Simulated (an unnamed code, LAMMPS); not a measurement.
# Site preference of Na in place of Li in glassy 85GeO2-15Li2O (mol %) (78 atoms)

At which site of glassy 85GeO2-15Li2O (mol %) (78 atoms) does Na in place of Li cost least, and what about the site decides it?

Program: the unnamed code. Level of theory: Kohn-Sham DFT, PBE, PAW (set soft_2), plane waves. Results are calculated unless marked as measured.

**1. Starting point**

The cell holds 78 atoms: 22 Ge, 8 Li and 48 O. Cell: a = 10.343 Å, b = 10.343 Å, c = 10.343 Å, α = 90.0°, β = 90.0°, γ = 90.0°. 78 atoms (22 Ge, 8 Li, 48 O) placed at random at 3.6 g/cm³, melted at 4000 K for 10 ps at fixed volume with the Morse and Coulomb pair potential with partial charges (Pedone, Malavasi, Menziani, Cormack and Segre, J. Phys. Chem. B 110, 11780 (2006)). Quenched from 4000 K to 300 K at 300 K/ps and fixed volume, held 10 ps at zero pressure.

Limits known from the start: The quench rate of 300 K/ps far exceeds what a furnace or splat quench reaches, so expect more defects and frozen-in strain than in a real sample. The starting topology of bonds comes from the classical model, and needn't be the one that DFT or experiment would give. Only the Γ point is sampled, in a cell whose shortest periodic width is 10 Å.

**2. Single point at the start**

A single point comes first, to see the forces before anything moves.

Input file input.yaml:

```yaml
crystal:
  lattice:
    - [10.34307, 0.0, 0.0]
    - [0.0, 10.34307, 0.0]
    - [0.0, 0.0, 10.34307]
  atoms:
    - { symbol: Ge, position: [0.94032, 0.52064, 0.13956] }
    - { symbol: Ge, position: [0.99183, 0.607, 0.82791] }
    - { symbol: Ge, position: [0.58966, 0.04266, 0.95664] }
    - { symbol: Ge, position: [0.3491, 0.07607, 0.63852] }
    - { symbol: Ge, position: [0.13023, 0.9686, 0.0363] }
    - { symbol: Ge, position: [0.18598, 0.22421, 0.88632] }
    - { symbol: Ge, position: [0.13263, 0.75349, 0.28103] }
    - { symbol: Ge, position: [0.36234, 0.4835, 0.88949] }
    - { symbol: Ge, position: [0.78502, 0.967, 0.20739] }
    - { symbol: Ge, position: [0.26817, 0.14917, 0.33244] }
    - { symbol: Ge, position: [0.47617, 0.3003, 0.13732] }
    - { symbol: Ge, position: [0.40312, 0.7947, 0.99577] }
    - { symbol: Ge, position: [0.95794, 0.90604, 0.49383] }
    - { symbol: Ge, position: [0.47922, 0.90625, 0.28371] }
    - { symbol: Ge, position: [0.01207, 0.46897, 0.53574] }
    - { symbol: Ge, position: [0.47264, 0.81119, 0.59159] }
    - { symbol: Ge, position: [0.56525, 0.49461, 0.6244] }
    - { symbol: Ge, position: [0.75578, 0.74619, 0.69358] }
    - { symbol: Ge, position: [0.71867, 0.4158, 0.32503] }
    - { symbol: Ge, position: [0.65353, 0.17448, 0.67286] }
    - { symbol: Ge, position: [0.95745, 0.21883, 0.25506] }
    - { symbol: Ge, position: [0.97592, 0.17214, 0.64555] }
    - { symbol: Li, position: [0.77665, 0.43859, 0.75391] }
    - { symbol: Li, position: [0.19089, 0.84993, 0.77738] }
    - { symbol: Li, position: [0.65263, 0.67898, 0.15257] }
    - { symbol: Li, position: [0.25505, 0.59796, 0.6559] }
    - { symbol: Li, position: [0.30981, 0.58165, 0.41037] }
    - { symbol: Li, position: [0.88289, 0.08688, 0.95567] }
    - { symbol: Li, position: [0.85022, 0.67718, 0.31324] }
    - { symbol: Li, position: [0.86375, 0.84173, 0.97146] }
    - { symbol: O, position: [0.48939, 0.86486, 0.43963] }
    - { symbol: O, position: [0.1039, 0.1464, 0.30681] }
    - { symbol: O, position: [0.8592, 0.80159, 0.58001] }
    - { symbol: O, position: [0.10064, 0.87785, 0.17558] }
    - { symbol: O, position: [0.34141, 0.27381, 0.24012] }
    - { symbol: O, position: [0.06806, 0.81102, 0.42507] }
    - { symbol: O, position: [0.51245, 0.10148, 0.61696] }
    - { symbol: O, position: [0.35517, 0.01518, 0.27848] }
    - { symbol: O, position: [0.25698, 0.8732, 0.99101] }
    - { symbol: O, position: [0.73137, 0.98195, 0.02182] }
    - { symbol: O, position: [0.45058, 0.64618, 0.5781] }
    - { symbol: O, position: [0.38591, 0.64438, 0.94154] }
    - { symbol: O, position: [0.02847, 0.0223, 0.59084] }
    - { symbol: O, position: [0.29013, 0.15021, 0.7746] }
    - { symbol: O, position: [0.04656, 0.62565, 0.20839] }
    - { symbol: O, position: [0.96269, 0.50085, 0.69347] }
    - { symbol: O, position: [0.3464, 0.90534, 0.64914] }
    - { symbol: O, position: [0.61418, 0.4801, 0.45123] }
    - { symbol: O, position: [0.01034, 0.95184, 0.9178] }
    - { symbol: O, position: [0.62503, 0.98414, 0.2576] }
    - { symbol: O, position: [0.8546, 0.71517, 0.82464] }
    - { symbol: O, position: [0.94863, 0.54076, 0.97449] }
    - { symbol: O, position: [0.28624, 0.72631, 0.30256] }
    - { symbol: O, position: [0.28526, 0.13746, 0.50023] }
    - { symbol: O, position: [0.22442, 0.38976, 0.88467] }
    - { symbol: O, position: [0.64872, 0.33792, 0.6577] }
    - { symbol: O, position: [0.81211, 0.80243, 0.17456] }
    - { symbol: O, position: [0.8901, 0.1092, 0.15087] }
    - { symbol: O, position: [0.89728, 0.5149, 0.4263] }
    - { symbol: O, position: [0.81321, 0.14057, 0.64212] }
    - { symbol: O, position: [0.04026, 0.20413, 0.80323] }
    - { symbol: O, position: [0.99159, 0.36927, 0.17917] }
    - { symbol: O, position: [0.15511, 0.53059, 0.50987] }
    - { symbol: O, position: [0.81538, 0.27863, 0.33435] }
    - { symbol: O, position: [0.64214, 0.13087, 0.8332] }
    - { symbol: O, position: [0.78326, 0.52006, 0.20033] }
    - { symbol: O, position: [0.13176, 0.67095, 0.7968] }
    - { symbol: O, position: [0.01676, 0.2986, 0.55336] }
    - { symbol: O, position: [0.1817, 0.12569, 0.01472] }
    - { symbol: O, position: [0.69541, 0.59355, 0.68043] }
    - { symbol: O, position: [0.62155, 0.83069, 0.66944] }
    - { symbol: O, position: [0.51433, 0.16046, 0.04386] }
    - { symbol: O, position: [0.49544, 0.91211, 0.91502] }
    - { symbol: O, position: [0.86671, 0.97158, 0.36576] }
    - { symbol: O, position: [0.43769, 0.41026, 0.01615] }
    - { symbol: O, position: [0.60062, 0.34724, 0.23018] }
    - { symbol: O, position: [0.48659, 0.80761, 0.14409] }
    - { symbol: O, position: [0.44962, 0.46513, 0.74881] }
kpoints:
  mp_grid: { grid: [1, 1, 1] }
hamiltonian:
  xc: pbe
scf:
  occupations: { method: fixed }
output:
  forces: true
```

Started as:

```bash
dft run input.yaml --threads 4 --pin off --max-ram 8192MiB --backend cpu --events-out ev --progress --plain --runs-dir out
```

Numbers of over 12 decimals in the logs are rounded to 6 here.

What it wrote:

```text
[...]
Pseudopotentials: kind: paw
Pseudopotential: Ge, paw, valence charge 14, recommended cutoff 420 eV (normal), Ge.paw
Pseudopotential: Li, paw, valence charge 3, recommended cutoff 420 eV (normal), Li.paw
Pseudopotential: O, paw, valence charge 6, recommended cutoff 420 eV (normal), O.paw
[... 5 lines on functional and potentials left out ...]
Crystal: 78 atoms, lattice volume = 1106.492 Å³
Basis set: ecut = 420 eV, 21631 PW (Γ), exchange–correlation on 144×144×144 points (8 copies of the dense FFT grid, shifted against one another)
Bands: 388, of which v1, the nominal top of the filled ones, is band 310 counted from 1 (309 counted from 0)
Symmetry: 1 space group operations
Space group: P1 (ITA 1), of the structure as read, at distance tolerance 1.0e-4 Å
k-points: 1
[... 7 lines on functional and potentials left out ...]
Initial density: superposition of atomic densities (neutral atoms: chi_scale 0, normalization atom), corrected by the library's trained network
Initial wavefunctions: pseudopotential atomic-orbital guess
[...]
SCF iter   1: F=—  HF=-123359.584800 eV  |F-HF|=—  |Δ(HF+E_count)|=         —  Δρ=2.87e-3  dr2=1.33e-1  ethr=1.77e-3  ⟨swp⟩=5.0  Hψ=1287  notcnv=0  defer=75
preconditioner: auto → Resta (q_TF=auto, 2.477 Å⁻¹)  ε∞=2.7  [insulator: Δε(μ)=1.523 eV  Ē_g=20.761 eV  n_scr=256 (ndim 8)  ℏωp=27.4 eV  f_vac=0.231  ε∞_Penn≈2.7]
[...]
SCF iter   8: F=—  HF=-123359.567209 eV  |F-HF|=—  |Δ(HF+E_count)|=   2.53e-6  Δρ=7.39e-6  dr2=5.57e-7  ethr=7.62e-10  ⟨swp⟩=2.0  Hψ=471  notcnv=0  defer=72
SCF iter   9: F=-123359.567209 eV  HF=-123359.567209 eV  |F-HF|=6.61e-8  |Δ(HF+E_count)|=   2.90e-7  Δρ=2.91e-6  dr2=8.76e-8  ethr=1.61e-11  ⟨swp⟩=4.0  Hψ=1167  notcnv=0
SCF 1 converged in 9 iterations: F = -123359.567209 eV  dr2 = 8.76e-8
[...]
SCF converged after 9 iterations
Free energy (F): -123359.567209 eV
Harris-Foulkes:  -123359.567209 eV  (|F-HF|=6.61e-8)
Internal energy: -123359.567209 eV  (E = F + TS)
E sigma→0 (E₀):  -123359.567209 eV
Fermi energy:    4.111567 eV
--- Per-component energies (eV) ---
[...]
Σ components = -123359.567209   (vs F -123359.567209, Δ=0.00e0)
--- Forces (eV/Å), atoms counted from 1 ---
  atom   1  Ge     1.18563071    -0.57183343     0.40521055
  atom   2  Ge    -1.68834813    -0.72365352    -1.35831143
  atom   3  Ge     0.10561739    -1.09624565     2.28371566
  atom   4  Ge     0.57102836     0.61285679    -0.01889407
[...]
atom  78  O     -0.59709679    -0.46563145    -0.50062227
  max |Σ_I F_I| component: 1.67e-4 eV/Å
```

It took 13 s on 4 threads of Intel Xeon Platinum 8488C (Sapphire Rapids), shared host; peak memory 1.5 GiB; 25 s of CPU time.

The r.m.s. force at the start is 1.2 eV/Å.

**3. Relaxation**

With the cell held, the atoms are moved downhill towards a nearby minimum.

Input file input.yaml:

```yaml
crystal:
  lattice:
    - [10.34307, 0.0, 0.0]
    - [0.0, 10.34307, 0.0]
    - [0.0, 0.0, 10.34307]
  atoms:
    [... the 78 atom lines of step 2 ...]
kpoints:
  mp_grid: { grid: [1, 1, 1] }
hamiltonian:
  xc: pbe
scf:
  occupations: { method: fixed }
output:
  forces: true
relax:
  f_tol: 0.05
  max_steps: 120
```

What it wrote:

```text
[...]
Crystal: 78 atoms, lattice volume = 1106.492 Å³
Basis set: ecut = 420 eV, 21631 PW (Γ), exchange–correlation on 144×144×144 points (8 copies of the dense FFT grid, shifted against one another)
Bands: 388, of which v1, the nominal top of the filled ones, is band 310 counted from 1 (309 counted from 0)
Symmetry: 1 space group operations
[...]
k-points: 1
[...]
SCF iter   1: F=—  HF=-123359.584800 eV  |F-HF|=—  |Δ(HF+E_count)|=         —  Δρ=2.87e-3  dr2=1.33e-1  ethr=1.77e-3  ⟨swp⟩=5.0  Hψ=1287  notcnv=0  defer=75
[...]
SCF iter   6: F=-123359.567202 eV  HF=-123359.567198 eV  |F-HF|=4.43e-6  |Δ(HF+E_count)|=   6.85e-6  Δρ=4.28e-5  dr2=1.85e-5  ethr=1.01e-8  ⟨swp⟩=2.0  Hψ=1184  notcnv=0
SCF 1 converged in 6 iterations: F = -123359.567202 eV  dr2 = 1.85e-5
[...]
relax step   1: F+E_penalty+E_count = -123359.56720211 eV  Δ(F+E_penalty+E_count) = +0.000e0 eV  max|allowed force component| = 4.348e0 eV/Å  Δτ_max = 0.0000 Å  (6 SCF iters, dr2 threshold 6.25e-5 eV, accepted)
[...]
relax step   2: F+E_penalty+E_count = -123365.28308888 eV  Δ(F+E_penalty+E_count) = -5.716e0 eV  max|allowed force component| = 1.769e0 eV/Å  Δτ_max = 0.1878 Å  (8 SCF iters, dr2 threshold 1.00e-4 eV, accepted)
[...]
relax step   3: F+E_penalty+E_count = -123368.10362700 eV  Δ(F+E_penalty+E_count) = -2.821e0 eV  max|allowed force component| = 5.744e-1 eV/Å  Δτ_max = 0.1969 Å  (7 SCF iters, dr2 threshold 1.00e-4 eV, accepted)
relax step   4: F+E_penalty+E_count = -123368.91854354 eV  Δ(F+E_penalty+E_count) = -8.149e-1 eV  max|allowed force component| = 5.685e-1 eV/Å  Δτ_max = 0.2000 Å  (8 SCF iters, dr2 threshold 3.48e-5 eV, accepted)
relax step   5: F+E_penalty+E_count = -123369.34579561 eV  Δ(F+E_penalty+E_count) = -4.273e-1 eV  max|allowed force component| = 3.270e-1 eV/Å  Δτ_max = 0.1968 Å  (7 SCF iters, dr2 threshold 3.41e-5 eV, accepted)
relax step   6: F+E_penalty+E_count = -123369.60497250 eV  Δ(F+E_penalty+E_count) = -2.592e-1 eV  max|allowed force component| = 4.223e-1 eV/Å  Δτ_max = 0.2000 Å  (7 SCF iters, dr2 threshold 3.54e-5 eV, accepted)
relax step   7: F+E_penalty+E_count = -123369.73483487 eV  Δ(F+E_penalty+E_count) = -1.299e-1 eV  max|allowed force component| = 2.323e-1 eV/Å  Δτ_max = 0.1914 Å  (7 SCF iters, dr2 threshold 5.90e-5 eV, accepted)
relax step   8: F+E_penalty+E_count = -123369.81820421 eV  Δ(F+E_penalty+E_count) = -8.337e-2 eV  max|allowed force component| = 2.591e-1 eV/Å  Δτ_max = 0.1975 Å  (7 SCF iters, dr2 threshold 1.63e-5 eV, accepted)
relax step   9: F+E_penalty+E_count = -123369.89871756 eV  Δ(F+E_penalty+E_count) = -8.051e-2 eV  max|allowed force component| = 1.351e-1 eV/Å  Δτ_max = 0.1950 Å  (6 SCF iters, dr2 threshold 2.03e-5 eV, accepted)
relax step  10: F+E_penalty+E_count = -123369.94645990 eV  Δ(F+E_penalty+E_count) = -4.774e-2 eV  max|allowed force component| = 2.028e-1 eV/Å  Δτ_max = 0.1944 Å  (8 SCF iters, dr2 threshold 4.96e-6 eV, accepted)
relax step  11: F+E_penalty+E_count = -123369.98468657 eV  Δ(F+E_penalty+E_count) = -3.823e-2 eV  max|allowed force component| = 1.603e-1 eV/Å  Δτ_max = 0.0648 Å  (6 SCF iters, dr2 threshold 1.12e-5 eV, accepted)
relax step  12: F+E_penalty+E_count = -123370.01692550 eV  Δ(F+E_penalty+E_count) = -3.224e-2 eV  max|allowed force component| = 1.128e-1 eV/Å  Δτ_max = 0.1117 Å  (7 SCF iters, dr2 threshold 1.60e-5 eV, accepted)
relax step  13: F+E_penalty+E_count = -123370.02851152 eV  Δ(F+E_penalty+E_count) = -1.159e-2 eV  max|allowed force component| = 8.739e-2 eV/Å  Δτ_max = 0.0531 Å  (6 SCF iters, dr2 threshold 6.29e-6 eV, accepted)
relax step  14: F+E_penalty+E_count = -123370.03679968 eV  Δ(F+E_penalty+E_count) = -8.288e-3 eV  max|allowed force component| = 4.397e-2 eV/Å  Δτ_max = 0.0353 Å  (6 SCF iters, dr2 threshold 3.78e-6 eV, accepted)
[...]
relax step  15: F+E_penalty+E_count = -123370.03680027 eV  Δ(F+E_penalty+E_count) = -5.916e-7 eV  max|allowed force component| = 4.398e-2 eV/Å  Δτ_max = 0.0000 Å  (4 SCF iters, accepted)
SCF converged after 4 iterations
Free energy (F): -123370.036800 eV
[...]
Internal energy: -123370.036800 eV  (E = F + TS)
E sigma→0 (E₀):  -123370.036800 eV
Fermi energy:    3.701130 eV
[...]
--- Forces (eV/Å), atoms counted from 1 ---
  atom   1  Ge    -0.01040325    -0.00854603    -0.02536820
  atom   2  Ge    -0.02888345    -0.00379480    -0.01553600
  atom   3  Ge    -0.02664103     0.00120057    -0.00935706
  atom   4  Ge     0.00496769    -0.00379722     0.02328915
  atom   5  Ge    -0.00571096    -0.02435034    -0.01964772
  atom   6  Ge     0.00696391     0.00466686     0.02666318
  atom   7  Ge    -0.03967457    -0.00186988     0.01333398
  atom   8  Ge     0.00459953    -0.01036226    -0.00563278
  atom   9  Ge     0.02429458     0.01049192     0.03633694
  atom  10  Ge     0.00725963    -0.00839403     0.01150069
  atom  11  Ge    -0.02395744     0.01396420     0.00962498
  atom  12  Ge    -0.00682318    -0.02917085     0.01326122
  atom  13  Ge    -0.00035406    -0.02470746     0.01336988
  atom  14  Ge    -0.00404255     0.00139518     0.02275877
[...]
atom  77  O      0.00792669    -0.01757624    -0.00521135
  atom  78  O     -0.01099019     0.00769679    -0.00849259
  max |Σ_I F_I| component: 8.29e-5 eV/Å
--- Relaxed structure (15 steps of the walk, 15 accepted, 0 SCFs on fresh bases) ---
  F+E_penalty+E_count = -123370.03680027 eV   max|allowed force component| = 4.398e-2 eV/Å
  atoms:
    - { symbol: Ge, position: [0.939050, 0.535100, 0.141506] }
    - { symbol: Ge, position: [0.977145, 0.629987, 0.825094] }
    - { symbol: Ge, position: [0.577514, 0.044378, 0.954769] }
    - { symbol: Ge, position: [0.366862, 0.076850, 0.602474] }
[...]
- { symbol: O, position: [0.443869, 0.428860, 0.725112] }
```

Wall time 75 s (4 threads); peak memory 1.5 GiB; 4.5 min of CPU time.

The relaxation converged after 15 steps, 10.5 eV below its start, with a largest force component of 0.044 eV/Å.

**4. Single point at the relaxed geometry**

One more single point at the end of the walk gives the fuller output and checks the residual forces.

Input file input.yaml:

```yaml
crystal:
  lattice:
    - [10.34307, 0.0, 0.0]
    - [0.0, 10.34307, 0.0]
    - [0.0, 0.0, 10.34307]
  atoms:
    - { symbol: Ge, position: [0.93905, 0.5351, 0.14151] }
    - { symbol: Ge, position: [0.97714, 0.62999, 0.82509] }
    - { symbol: Ge, position: [0.57751, 0.04438, 0.95477] }
    - { symbol: Ge, position: [0.36686, 0.07685, 0.60247] }
    - { symbol: Ge, position: [0.13897, 0.9455, 0.03369] }
    - { symbol: Ge, position: [0.20454, 0.19913, 0.86921] }
    [... 66 atom lines left out ...]
    - { symbol: O, position: [0.47582, 0.91436, 0.89724] }
    - { symbol: O, position: [0.86525, 0.02078, 0.37749] }
    - { symbol: O, position: [0.50375, 0.41076, 0.02172] }
    - { symbol: O, position: [0.65083, 0.32109, 0.2277] }
    - { symbol: O, position: [0.50777, 0.79623, 0.13608] }
    - { symbol: O, position: [0.44387, 0.42886, 0.72511] }
kpoints:
  mp_grid: { grid: [1, 1, 1] }
hamiltonian:
  xc: pbe
scf:
  occupations: { method: fixed }
output:
  forces: true
  stress: true
  populations: true
  dos:
    method: { smearing: { sigma: 0.1 } }
    de: 0.1
    projected: { site_lists: { Ge: [Ge], Li: [Li], O: [O] } }
  eigenvalues: true
  write_density: true
  write_potential: true
  volumetric_format: npy
  elf: true
```

What it wrote:

```text
[...]
Crystal: 78 atoms, lattice volume = 1106.492 Å³
Basis set: ecut = 420 eV, 21631 PW (Γ), exchange–correlation on 144×144×144 points (8 copies of the dense FFT grid, shifted against one another)
Bands: 388, of which v1, the nominal top of the filled ones, is band 310 counted from 1 (309 counted from 0)
Symmetry: 1 space group operations
[...]
k-points: 1
[...]
SCF iter   1: F=—  HF=-123370.031275 eV  |F-HF|=—  |Δ(HF+E_count)|=         —  Δρ=2.24e-3  dr2=4.59e-2  ethr=1.77e-3  ⟨swp⟩=5.0  Hψ=1374  notcnv=0  defer=76
[...]
SCF iter   9: F=-123370.036804 eV  HF=-123370.036804 eV  |F-HF|=5.22e-9  |Δ(HF+E_count)|=   1.07e-7  Δρ=1.95e-6  dr2=3.92e-8  ethr=1.61e-11  ⟨swp⟩=15.0  Hψ=2889  notcnv=0
SCF 1 converged in 9 iterations: F = -123370.036804 eV  dr2 = 3.92e-8
[...]
SCF converged after 9 iterations
Free energy (F): -123370.036804 eV
[...]
Internal energy: -123370.036804 eV  (E = F + TS)
E sigma→0 (E₀):  -123370.036804 eV
Fermi energy:    3.700822 eV
[...]
--- Forces (eV/Å), atoms counted from 1 ---
  atom   1  Ge    -0.01103678    -0.00765503    -0.02706342
  atom   2  Ge    -0.02824247    -0.00422346    -0.01418369
  atom   3  Ge    -0.02476535     0.00053476    -0.01037734
  atom   4  Ge     0.00577169    -0.00405245     0.02428875
  atom   5  Ge    -0.00695613    -0.02550942    -0.02159719
  atom   6  Ge     0.00658805     0.00557922     0.02509960
  atom   7  Ge    -0.04261500     0.00043594     0.01351711
  atom   8  Ge     0.00458752    -0.00923057    -0.00503013
  atom   9  Ge     0.02333358     0.01039738     0.03591801
  atom  10  Ge     0.00986391    -0.01024083     0.01296386
  atom  11  Ge    -0.02444526     0.01525122     0.00849066
  atom  12  Ge    -0.00548150    -0.02969398     0.01167371
  atom  13  Ge     0.00010839    -0.02357518     0.01390026
  atom  14  Ge    -0.00380746     0.00175951     0.02345510
[...]
atom  77  O      0.00795854    -0.01739109    -0.00468999
  atom  78  O     -0.01112209     0.00744738    -0.00855270
  max |Σ_I F_I| component: 1.36e-5 eV/Å
--- Stress (GPa, compression-positive) ---
       -1.786159      -0.613147       0.318482
       -0.613147      -2.351507      -0.441774
        0.318484      -0.441774      -0.646730
  P = ⅓ Tr σ = -1.5948 GPa (-15.948 kbar)
--- Band table (eV) ---
[...]
--- Löwdin populations: 78 sites ---
  site symbol       q [e]
     0     Ge     12.4491
     1     Ge     12.5361
     2     Ge     12.4796
[...]
77      O      6.7304
  spilling = 0.005387 (of n_electrons = 620.000000)
```

The job ended after 11 s (4 threads; peak memory 1.6 GiB; 39 s of CPU time).

Numbers from this run:

```
free energy                                      : -123370.0368 eV
free energy per atom                             : -1581.6671 eV/atom
SCF cycles                                       : 9
pressure                                         : -1.595 GPa
r.m.s. force component                           : 0.01327 eV/Å
longest force                                    : 0.05325 eV/Å
Fermi energy                                     : 3.701 eV
gap (highest filled to lowest empty level) : 1.793 eV
spilling of the projection                       : 0.005387
```

[end of part 1 of 2]

[Logs are printed without paths, hosts, clocks, repeated set-up lines and the standing remarks that a program may print on its own settings, such as how far it seeks lower states.]

[Hosts, paths, dates, database ids (printed as entryN), source tags and the programs' standing remarks are cut or masked in the printed files.]
